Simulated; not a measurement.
In doubt: masses and optical values from hybrid runs of this build are listed as unsure, which bears on the screening that GW takes from such a start.

Rows from a G0W0 calculation on WO3 (P4/nmm) (G0W0 on HSE06, plane waves, PAW; 4×4×4 mesh, 993 empty bands, screening to 250 eV), in eV. Spin-orbit coupling is left out.

The database entry behind the starting cell lists a temperature of 1200 K, so it need not match the best structure at ambient conditions.

```tsv
row	Σx	Σc	Vxc	Z
A	-26.52	3.99	-22.63	0.74
B	-15.02	-4.23	-19.47	0.81
C	-15.15	-4.10	-19.61	0.80
D	-14.99	-4.25	-19.45	0.81
E	-26.50	3.98	-22.61	0.74
F	-16.88	-4.57	-21.89	0.77
```

Q: Which rows are filled states and which are empty ones, and how can one tell?

Filled: A and E. Empty: B, C, D and F. The sign of Σc tells: for a filled state bare exchange, which holds its interaction with itself, lies below Vxc (Σx − Vxc is -3.9 eV or lower here) and screening gives part back as a positive Σc. For an empty state Σx lies above Vxc (+4.4 eV or more) and the Coulomb hole leaves Σc negative.

Cost of the run (G0W0, HSE06, WO3, 8 atoms, k-mesh 4×4×4, cutoff 420 eV, 993 empty bands, screening cutoff 250 eV, contour deformation): 4.4 min of wall time on 1 × NVIDIA H100 80GB HBM3 (shared by up to 3 runs) with 3 threads of AMD EPYC 7R13 (Zen 3), shared host.

[Paths, hosts, dates, memory and timing lines, banners, echoed tables and standing remarks are left out of the program output.]

[Logs are printed without paths, hosts, clocks, repeated set-up lines and the standing remarks that a program may print on its own settings, such as how far it seeks lower states.]

[Runs of the session that timed out or met a known fault of the program may be left out.]

[Cells called generated may have been cut or substituted from an entry of the Crystallography Open Database or the Materials Project.]

[Hosts, paths, dates, database ids (printed as entryN), source tags and the programs' standing remarks are cut or masked in the printed files.]
